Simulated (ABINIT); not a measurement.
# PbS (R3m): a self-consistent loop beyond G0W0, cycle by cycle, part 2 of 4

Wanted: G0W0 and self-consistent gaps of PbS (R3m), with the cost of the cycles.

ABINIT 10.8.3; LDA and many-body steps on it, plane waves. Known limits of the many-body steps: not at the basis limit; model gap, bands may invert with spin-orbit coupling; mesh may overstate the screening; no spin-orbit coupling; coarse k mesh.

So far. Step 4 (G0W0): The gap on the mesh goes from 0.33 eV to 0.64 eV, a correction of +0.31 eV. Step 5 (QSGW, cycle 1): Against G0W0 in ABINIT (4×4×4 mesh, 54 bands, screening to 108.8 eV, Godby-Needs plasmon pole), the gap moves by +0.052 eV.

### 6. Screening, 4×4×4 mesh, 54 bands, screening to 108.8 eV

This step: RPA screening on LDA, plane waves, norm-conserving pseudopotentials.

Input file run.abi:

```
acell 3*1.0 Angstrom
rprim 
  2.112661705785 1.219745804520 3.451916251808
  -2.112661705785 1.219745804520 3.451916251808
  0.000000000000 -2.439491609106 3.451916251784
ntypat 2
znucl 82 16
natom 2
typat 1 2
xred 
  0.980565780000 0.980565780000 0.980565780000
  0.475035550000 0.475035550000 0.475035550000
pp_dirpath "pseudos"
pseudos "Pb.upf, S.upf"
ecut 32
ngkpt 4 4 4
nshiftk 1
shiftk 0 0 0
kptopt 1
chksymbreak 0
istwfk *1
occopt 1
irdwfk 1
optdriver 3
nband 54
ecuteps 4
inclvkb 2
awtr 1
symchi 1
gwcalctyp 28
mbpt_sciss 0.658 eV
nqptdm 1
qptdm 
  0 0 0
indata_prefix "in"
outdata_prefix "out"
tmpdata_prefix "tmp"
```

Command:

```bash
> OMP_NUM_THREADS=1 mpirun -n 8 abinit run.abi > log
```

What it wrote:

```text
.Version 10.8.3 of ABINIT. v10.8.2 released Aug 2026.

 Symmetries : space group R3 m (#160); Bravais hR (rhombohedral)
[... echo of the input left out ...]
== DATASET  1 ==================================================================
-   mpi_nproc: 8, omp_nthreads: 1 (-1 if OMP is not activated)

--- !DatasetInfo
iteration_state: {dtset: 1, }
dimensions: {natom: 2, nkpt: 13, mband: 54, nsppol: 1, nspinor: 1, nspden: 1, mpw: 3138, }
cutoff_energies: {ecut:  32.0, pawecutdg:  -1.0, }
electrons: {nelect:   2.80000000E+01, charge:   0.00000000E+00, occopt:   1.00000000E+00, tsmear:   1.00000000E-02, }

 SCREENING: Calculation of the susceptibility and dielectric matrices

 Based on a program developped by R.W. Godby, V. Olevano, G. Onida, and L. Reining.
 Incorporated in ABINIT by V. Olevano, G.-M. Rignanese, and M. Torrent.
.Using double precision arithmetic ; gwpc =  8

[... cell and pseudopotentials left out ...]
--------------------------------------------------------------------------------

 ==== K-mesh for the wavefunctions ====
 Number of points in the irreducible wedge :    13
[... list of points left out ...]
 Together with  6 symmetry operations and time-reversal symmetry
 yields    64 points in the full Brillouin Zone.

 ==== Q-mesh for the screening function ====
 Number of points in the irreducible wedge :    13
[... list of points left out ...]
 Together with  6 symmetry operations and time-reversal symmetry
 yields    64 points in the full Brillouin Zone.

 setmesh: FFT mesh size selected  =    27x   27x   27
          total number of points  =        19683

 vcoul_init : cutoff-mode = AUXILIARY_FUNCTION
 q-points for optical limit:   1
     1)      0.000010    0.000020    0.000030

 Dielectric matrix will be calculated only for some
 selected q points provided by the user through the input variables
 nqptdm and qptdm

- screening: taking advantage of time-reversal symmetry
- Maximum band index for partially occupied states nbvw = 14
- Remaining bands to be divided among processors   nbcw = 40
- Number of bands treated by each node ~5

 rdqps: reading QP wavefunctions of the previous step
        looking for file in_QPS
 file not found, 1st iteration initialized with KS eigenelements

 screening : performing a first self-consistency
 update of the energies in W by a scissor operator
 applying a scissor operator of [eV] :   0.658

 Number of electrons calculated from density =   28.0000; Expected =   28.0000
 average of density, n =  0.077741
 r_s =    1.4535
 omega_plasma =   26.8956 [eV]

 calculating chi0 at frequencies [eV] :
  1    0.000000E+00    0.000000E+00
  2    0.000000E+00    2.689558E+01

--------------------------------------------------------------------------------
  q-point number  1        q = ( 0.000000, 0.000000, 0.000000) [r.l.u.]
--------------------------------------------------------------------------------
[... chi0 elements left out ...]
 For q-point:  0.000010 0.000020 0.000030
  dielectric constant =  34.2206
  dielectric constant without local fields =  36.2377

  Average fulfillment of the sum rule on Im[epsilon] for q-point    1 :     49.36  [%]
[... wings left out ...]
== END DATASET(S) ==============================================================
================================================================================

 -outvars: echo values of variables after computation  --------
           etotal      0.0000000000E+00
            nband          54
             nkpt          13
          spgroup         160
 [... the other variables as echoed above ...]

 Calculation completed.
```

It took 6.1 s on 8 MPI ranks of Arm Neoverse N1, shared host; peak memory 0.51 GiB.

Numbers from this step:

| Property | Result |
| --- | --- |
| ε∞ with local fields, on this mesh, along the program's q direction | 34.22 |
| the same without local fields | 36.24 |
| plasma frequency | 26.90 eV |
| plane waves in the screening matrix | 137 |

This screening uses the functional's bands under a rigid shift, the mean opening of the cycle before.

### 7. Screening, 4×4×4 mesh, 54 bands, screening to 108.8 eV

This step: RPA screening on LDA from quasiparticle energies and orbitals, plane waves, norm-conserving pseudopotentials.

run.abi, as its differences from that of step 6:

```diff
@@ -29,7 +29,18 @@
 symchi 1
+irdqps 1
 gwcalctyp 28
-mbpt_sciss 0.658 eV
-nqptdm 1
+nqptdm 12
 qptdm 
-  0 0 0
+  0.2500000000 0.0000000000 0.0000000000
+  0.5000000000 0.0000000000 0.0000000000
+  0.2500000000 0.2500000000 0.0000000000
+  0.5000000000 0.2500000000 0.0000000000
+  -0.2500000000 0.2500000000 0.0000000000
+  0.5000000000 0.5000000000 0.0000000000
+  0.2500000000 0.2500000000 0.2500000000
+  0.5000000000 0.2500000000 0.2500000000
+  -0.2500000000 0.2500000000 0.2500000000
+  0.5000000000 0.5000000000 0.2500000000
+  -0.2500000000 0.5000000000 0.2500000000
+  0.5000000000 0.5000000000 0.5000000000
 indata_prefix "in"
```

Input file mrgscr.stdin:

```
2
merged
q0_SCR
out_SCR
1
```

Command:

```bash
> OMP_NUM_THREADS=1 mpirun -n 8 abinit run.abi > log; mrgscr < mrgscr.stdin
```

What it wrote:

```text
.Version 10.8.3 of ABINIT. v10.8.2 released Aug 2026.

 Symmetries : space group R3 m (#160); Bravais hR (rhombohedral)
[... echo of the input left out ...]
== DATASET  1 ==================================================================
-   mpi_nproc: 8, omp_nthreads: 1 (-1 if OMP is not activated)

--- !DatasetInfo
iteration_state: {dtset: 1, }
dimensions: {natom: 2, nkpt: 13, mband: 54, nsppol: 1, nspinor: 1, nspden: 1, mpw: 3138, }
cutoff_energies: {ecut:  32.0, pawecutdg:  -1.0, }
[...]
q-point number  1        q = ( 0.250000, 0.000000, 0.000000) [r.l.u.]
--------------------------------------------------------------------------------
[... chi0 elements left out ...]
  Average fulfillment of the sum rule on Im[epsilon] for q-point    2 :     70.15  [%]

--------------------------------------------------------------------------------
  q-point number  2        q = ( 0.500000, 0.000000, 0.000000) [r.l.u.]
--------------------------------------------------------------------------------
[... chi0 elements left out ...]
  Average fulfillment of the sum rule on Im[epsilon] for q-point    3 :     61.34  [%]

 [... 10 further q-points ...]
```

Run time: 29 s. Hardware: 8 MPI ranks; peak memory 1.2 GiB; 3.9 min of CPU time.

Numbers from this step:

```
plasma frequency                    : 26.90 eV
plane waves in the screening matrix : 137
```

This screening reads the quasiparticle levels of the cycle before.

### 8. QSGW, cycle 2

The corrected levels of the last cycle go back in.

This step: QSGW on LDA, plane waves, norm-conserving pseudopotentials.

run.abi, as its differences from that of step 7:

```diff
@@ -23,12 +23,10 @@
 irdwfk 1
-optdriver 3
+optdriver 4
 nband 54
-ecuteps 4
-inclvkb 2
-awtr 1
-symchi 1
-irdqps 1
 gwcalctyp 28
-nqptdm 12
-qptdm 
+ecutsigx 32
+symsigma 0
+nkptgw 13
+kptgw 
+  0.0000000000 0.0000000000 0.0000000000
   0.2500000000 0.0000000000 0.0000000000
@@ -45,2 +43,21 @@
   0.5000000000 0.5000000000 0.5000000000
+bdgw 
+  11 21
+  11 21
+  11 21
+  11 21
+  11 21
+  11 21
+  11 21
+  11 21
+  11 21
+  11 21
+  11 21
+  11 21
+  11 21
+ecuteps 4
+irdscr 1
+ppmodel 1
+irdqps 1
+rhoqpmix 0.3
 indata_prefix "in"
```

Command:

```bash
> OMP_NUM_THREADS=1 mpirun -n 8 abinit run.abi > log
```

What it wrote:

```text
.Version 10.8.3 of ABINIT. v10.8.2 released Aug 2026.

 Symmetries : space group R3 m (#160); Bravais hR (rhombohedral)
[... echo of the input left out ...]
== DATASET  1 ==================================================================
-   mpi_nproc: 8, omp_nthreads: 1 (-1 if OMP is not activated)

--- !DatasetInfo
iteration_state: {dtset: 1, }
dimensions: {natom: 2, nkpt: 13, mband: 54, nsppol: 1, nspinor: 1, nspden: 1, mpw: 3138, }
cutoff_energies: {ecut:  32.0, pawecutdg:  -1.0, }
[...]
.  kptgw no:  3; Maximum DeltaE = (  -0.022  -0.000) for band index:  1
[...]
.  kptgw no: 12; Maximum DeltaE = (  -0.031   0.000) for band index:  1
.  kptgw no: 13; Maximum DeltaE = (  -0.037   0.002) for band index:  1

== END DATASET(S) ==============================================================
================================================================================

 -outvars: echo values of variables after computation  --------
           etotal      0.0000000000E+00
            nband          54
             nkpt          13
          spgroup         160
 [... the other variables as echoed above ...]

 Calculation completed.
```

It took 2.5 min on 8 MPI ranks; peak memory 2.8 GiB.

This step gave:

| Quantity | Value |
| --- | --- |
| quasiparticle gap on the mesh | 0.8630 eV |
| gap of the density functional on the mesh | 0.3282 eV |
| k of the valence top | 0.5, 0, 0 |
| k of the conduction bottom | 0.5, 0, 0 |
| least direct quasiparticle gap on the computed points | 0.8630 eV |

Against the cycle before, the gap moves by +0.174 eV.

### 9. Screening, 4×4×4 mesh, 54 bands, screening to 108.8 eV

This step: RPA screening on LDA, plane waves, norm-conserving pseudopotentials.

Input file run.abi:

```
acell 3*1.0 Angstrom
rprim 
  2.112661705785 1.219745804520 3.451916251808
  -2.112661705785 1.219745804520 3.451916251808
  0.000000000000 -2.439491609106 3.451916251784
ntypat 2
znucl 82 16
natom 2
typat 1 2
xred 
  0.980565780000 0.980565780000 0.980565780000
  0.475035550000 0.475035550000 0.475035550000
pp_dirpath "pseudos"
pseudos "Pb.upf, S.upf"
ecut 32
ngkpt 4 4 4
nshiftk 1
shiftk 0 0 0
kptopt 1
chksymbreak 0
istwfk *1
occopt 1
irdwfk 1
optdriver 3
nband 54
ecuteps 4
inclvkb 2
awtr 1
symchi 1
gwcalctyp 28
mbpt_sciss 0.800 eV
nqptdm 1
qptdm 
  0 0 0
indata_prefix "in"
outdata_prefix "out"
tmpdata_prefix "tmp"
```

What it wrote:

```text
.Version 10.8.3 of ABINIT. v10.8.2 released Aug 2026.

 Symmetries : space group R3 m (#160); Bravais hR (rhombohedral)
[... echo of the input left out ...]
== DATASET  1 ==================================================================
-   mpi_nproc: 8, omp_nthreads: 1 (-1 if OMP is not activated)

--- !DatasetInfo
iteration_state: {dtset: 1, }
dimensions: {natom: 2, nkpt: 13, mband: 54, nsppol: 1, nspinor: 1, nspden: 1, mpw: 3138, }
cutoff_energies: {ecut:  32.0, pawecutdg:  -1.0, }
[...]
[... chi0 elements left out ...]
 For q-point:  0.000010 0.000020 0.000030
  dielectric constant =  31.3549
  dielectric constant without local fields =  33.1627

  Average fulfillment of the sum rule on Im[epsilon] for q-point    1 :     49.60  [%]
[... wings left out ...]
== END DATASET(S) ==============================================================
================================================================================

 -outvars: echo values of variables after computation  --------
           etotal      0.0000000000E+00
            nband          54
             nkpt          13
          spgroup         160
 [... the other variables as echoed above ...]

 Calculation completed.
```

Wall time 5.7 s (8 MPI ranks); peak memory 0.72 GiB.

This step gave:

| Quantity | Value |
| --- | --- |
| ε∞ with local fields, on this mesh, along the program's q direction | 31.35 |
| the same without local fields | 33.16 |
| plasma frequency | 26.90 eV |
| plane waves in the screening matrix | 137 |

This screening uses the functional's bands under a rigid shift, the mean opening of the cycle before.

### 10. Screening, 4×4×4 mesh, 54 bands, screening to 108.8 eV

This step: RPA screening on LDA from quasiparticle energies and orbitals, plane waves, norm-conserving pseudopotentials.

run.abi, as its differences from that of step 9:

```diff
@@ -29,7 +29,18 @@
 symchi 1
+irdqps 1
 gwcalctyp 28
-mbpt_sciss 0.800 eV
-nqptdm 1
+nqptdm 12
 qptdm 
-  0 0 0
+  0.2500000000 0.0000000000 0.0000000000
+  0.5000000000 0.0000000000 0.0000000000
+  0.2500000000 0.2500000000 0.0000000000
+  0.5000000000 0.2500000000 0.0000000000
+  -0.2500000000 0.2500000000 0.0000000000
+  0.5000000000 0.5000000000 0.0000000000
+  0.2500000000 0.2500000000 0.2500000000
+  0.5000000000 0.2500000000 0.2500000000
+  -0.2500000000 0.2500000000 0.2500000000
+  0.5000000000 0.5000000000 0.2500000000
+  -0.2500000000 0.5000000000 0.2500000000
+  0.5000000000 0.5000000000 0.5000000000
 indata_prefix "in"
```

mrgscr.stdin is that of step 7.

Command:

```bash
> OMP_NUM_THREADS=1 mpirun -n 8 abinit run.abi > log; mrgscr < mrgscr.stdin
```

What it wrote:

```text
.Version 10.8.3 of ABINIT. v10.8.2 released Aug 2026.

 Symmetries : space group R3 m (#160); Bravais hR (rhombohedral)
[... echo of the input left out ...]
== DATASET  1 ==================================================================
-   mpi_nproc: 8, omp_nthreads: 1 (-1 if OMP is not activated)

--- !DatasetInfo
iteration_state: {dtset: 1, }
dimensions: {natom: 2, nkpt: 13, mband: 54, nsppol: 1, nspinor: 1, nspden: 1, mpw: 3138, }
cutoff_energies: {ecut:  32.0, pawecutdg:  -1.0, }
[...]
q-point number  1        q = ( 0.250000, 0.000000, 0.000000) [r.l.u.]
--------------------------------------------------------------------------------
[... chi0 elements left out ...]
  Average fulfillment of the sum rule on Im[epsilon] for q-point    2 :     70.53  [%]

--------------------------------------------------------------------------------
  q-point number  2        q = ( 0.500000, 0.000000, 0.000000) [r.l.u.]
--------------------------------------------------------------------------------
[... chi0 elements left out ...]
  Average fulfillment of the sum rule on Im[epsilon] for q-point    3 :     61.59  [%]

 [... 10 further q-points ...]
```

It took 27 s on 8 MPI ranks; peak memory 1.2 GiB; 3.6 min of CPU time.

Numbers from this step:

```
plasma frequency                    : 26.90 eV
plane waves in the screening matrix : 137
```

This screening reads the quasiparticle levels of the cycle before.

### 11. QSGW, cycle 3

This step: QSGW on LDA, plane waves, norm-conserving pseudopotentials.

run.abi, as its differences from that of step 10:

```diff
@@ -23,12 +23,10 @@
 irdwfk 1
-optdriver 3
+optdriver 4
 nband 54
-ecuteps 4
-inclvkb 2
-awtr 1
-symchi 1
-irdqps 1
 gwcalctyp 28
-nqptdm 12
-qptdm 
+ecutsigx 32
+symsigma 0
+nkptgw 13
+kptgw 
+  0.0000000000 0.0000000000 0.0000000000
   0.2500000000 0.0000000000 0.0000000000
@@ -45,2 +43,21 @@
   0.5000000000 0.5000000000 0.5000000000
+bdgw 
+  11 21
+  11 21
+  11 21
+  11 21
+  11 21
+  11 21
+  11 21
+  11 21
+  11 21
+  11 21
+  11 21
+  11 21
+  11 21
+ecuteps 4
+irdscr 1
+ppmodel 1
+irdqps 1
+rhoqpmix 0.3
 indata_prefix "in"
```

Command:

```bash
> OMP_NUM_THREADS=1 mpirun -n 8 abinit run.abi > log
```

What it wrote:

```text
.Version 10.8.3 of ABINIT. v10.8.2 released Aug 2026.

 Symmetries : space group R3 m (#160); Bravais hR (rhombohedral)
[... echo of the input left out ...]
== DATASET  1 ==================================================================
-   mpi_nproc: 8, omp_nthreads: 1 (-1 if OMP is not activated)

--- !DatasetInfo
iteration_state: {dtset: 1, }
dimensions: {natom: 2, nkpt: 13, mband: 54, nsppol: 1, nspinor: 1, nspden: 1, mpw: 3138, }
cutoff_energies: {ecut:  32.0, pawecutdg:  -1.0, }
[...]
.  kptgw no:  3; Maximum DeltaE = (   0.056   0.000) for band index:  3
[...]
.  kptgw no: 12; Maximum DeltaE = (  -0.061  -0.005) for band index: 11
.  kptgw no: 13; Maximum DeltaE = (   0.071   0.000) for band index:  3

== END DATASET(S) ==============================================================
================================================================================

 -outvars: echo values of variables after computation  --------
           etotal      0.0000000000E+00
            nband          54
             nkpt          13
          spgroup         160
 [... the other variables as echoed above ...]

 Calculation completed.
```

It took 2.3 min on 8 MPI ranks; peak memory 2.8 GiB; 19 min of CPU time.

Numbers from this step:

* quasiparticle gap on the mesh: 0.8330 eV
* gap of the density functional on the mesh: 0.3282 eV
* k of the valence top: 0.5, 0, 0
* k of the conduction bottom: 0.5, 0, 0
* least direct quasiparticle gap on the computed points: 0.8330 eV

Against the cycle before, the gap moves by −0.030 eV.

### 12. Screening, 4×4×4 mesh, 54 bands, screening to 108.8 eV

This step: RPA screening on LDA, plane waves, norm-conserving pseudopotentials.

Input file run.abi:

```
acell 3*1.0 Angstrom
rprim 
  2.112661705785 1.219745804520 3.451916251808
  -2.112661705785 1.219745804520 3.451916251808
  0.000000000000 -2.439491609106 3.451916251784
ntypat 2
znucl 82 16
natom 2
typat 1 2
xred 
  0.980565780000 0.980565780000 0.980565780000
  0.475035550000 0.475035550000 0.475035550000
pp_dirpath "pseudos"
pseudos "Pb.upf, S.upf"
ecut 32
ngkpt 4 4 4
nshiftk 1
shiftk 0 0 0
kptopt 1
chksymbreak 0
istwfk *1
occopt 1
irdwfk 1
optdriver 3
nband 54
ecuteps 4
inclvkb 2
awtr 1
symchi 1
gwcalctyp 28
mbpt_sciss 0.774 eV
nqptdm 1
qptdm 
  0 0 0
indata_prefix "in"
outdata_prefix "out"
tmpdata_prefix "tmp"
```

What it wrote:

```text
.Version 10.8.3 of ABINIT. v10.8.2 released Aug 2026.

 Symmetries : space group R3 m (#160); Bravais hR (rhombohedral)
[... echo of the input left out ...]
== DATASET  1 ==================================================================
-   mpi_nproc: 8, omp_nthreads: 1 (-1 if OMP is not activated)

--- !DatasetInfo
iteration_state: {dtset: 1, }
dimensions: {natom: 2, nkpt: 13, mband: 54, nsppol: 1, nspinor: 1, nspden: 1, mpw: 3138, }
cutoff_energies: {ecut:  32.0, pawecutdg:  -1.0, }
[...]
[... chi0 elements left out ...]
 For q-point:  0.000010 0.000020 0.000030
  dielectric constant =  31.8334
  dielectric constant without local fields =  33.6752

  Average fulfillment of the sum rule on Im[epsilon] for q-point    1 :     49.56  [%]
[... wings left out ...]
== END DATASET(S) ==============================================================
================================================================================

 -outvars: echo values of variables after computation  --------
           etotal      0.0000000000E+00
            nband          54
             nkpt          13
          spgroup         160
 [... the other variables as echoed above ...]

 Calculation completed.
```

Elapsed: 5.8 s, on 8 MPI ranks; peak memory 0.74 GiB.

Numbers from this step:

```
ε∞ with local fields, on this mesh, along the program's q direction : 31.83
the same without local fields                                       : 33.68
plasma frequency                                                    : 26.90 eV
plane waves in the screening matrix                                 : 137
```

This screening uses the functional's bands under a rigid shift, the mean opening of the cycle before.

[end of part 2 of 4]

[Paths, hosts, dates, memory and timing lines, banners, echoed tables and standing remarks are left out of the program output.]

[Logs are printed without paths, hosts, clocks, repeated set-up lines and the standing remarks that a program may print on its own settings, such as how far it seeks lower states.]

[Runs of the session that timed out or met a known fault of the program may be left out.]

[Hosts, paths, dates, database ids (printed as entryN), source tags and the programs' standing remarks are cut or masked in the printed files.]

[G0W0 gaps are taken among the corrected bands and points alone; a level outside them can change the order at an edge.]

[Where the unnamed code stands beside ABINIT at settings called matched, ABINIT's density can come from a denser mesh and the files from another edition; pairs whose starting gaps differed by over 0.03 eV were left out, so agreement reads better than it is.]
